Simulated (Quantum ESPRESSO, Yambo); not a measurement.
Two runs on CaF2 (Fluorite).

The structure is cubic, space group Fm-3m (No. 225). Conventional cell: a = 5.462 Å, b = 5.462 Å, c = 5.462 Å, α = 90.00°, β = 90.00°, γ = 90.00°. Ca has 8 F at 2.37 Å nearest. F has 4 Ca at 2.37 Å nearest. Farther neighbours and most contacts between anions are not listed.

```xyz
3
Lattice="0.0000 2.7310 2.7310 2.7310 0.0000 2.7310 2.7310 2.7310 0.0000" Properties=species:S:1:pos:R:3 pbc="T T T"
Ca    0.0000    0.0000    0.0000
F     1.3655    1.3655    1.3655
F     4.0965    4.0965    4.0965
```

The cell and positions come from the Crystallography Open Database and are kept as given unless a step says otherwise.

The first (Yambo, G0W0 on PBE, norm-conserving files, 4×4×4 mesh, 208 bands, screening to 231.3 eV, Godby-Needs plasmon pole) moved the gap on the mesh from 7.33 eV to 10.36 eV.

Q: What gap does the second give (Yambo, G0W0 on PBE, norm-conserving files, 4×4×4 mesh, 492 bands, screening to 353.7 eV, Godby-Needs plasmon pole)?

10.49 eV, that is +0.13 eV from the first. More bands and a higher cutoff deepen the correlation part, unequally for the two edges.

In the G0W0 run levels were corrected at 2 k points alone, so a gap called «on the mesh» is the least over those, and an edge elsewhere would be missed.

The 4×4×4 mesh is coarse for this cell, which bears on the long-range parts of exchange and screening.

Wall times in the study that this comes from, which may hold more runs than are used here (PBE, CaF2, 3 atoms, cutoff 72 Ry), all on 4 MPI ranks of Arm Neoverse V1, shared host:

| program | run | k-mesh | bands | wall time |
| --- | --- | --- | --- | --- |
| Quantum ESPRESSO's pw.x | SCF | 6×6×6 | – | 4.6 s |
| Quantum ESPRESSO's pw.x | states at fixed density | 4×4×4 | 492 | 67 s |

Each time is that of one step. Some steps read the files of earlier runs, which need not all be listed here.

[Paths, hosts, dates, memory and timing lines, banners, echoed tables and standing remarks are left out of the program output.]

[Logs are printed without paths, hosts, clocks, repeated set-up lines and the standing remarks that a program may print on its own settings, such as how far it seeks lower states.]

[Runs of the session that timed out or met a known fault of the program may be left out.]

[Hosts, paths, dates, database ids (printed as entryN), source tags and the programs' standing remarks are cut or masked in the printed files.]

[This study's Quantum ESPRESSO runs used version 7.5.]
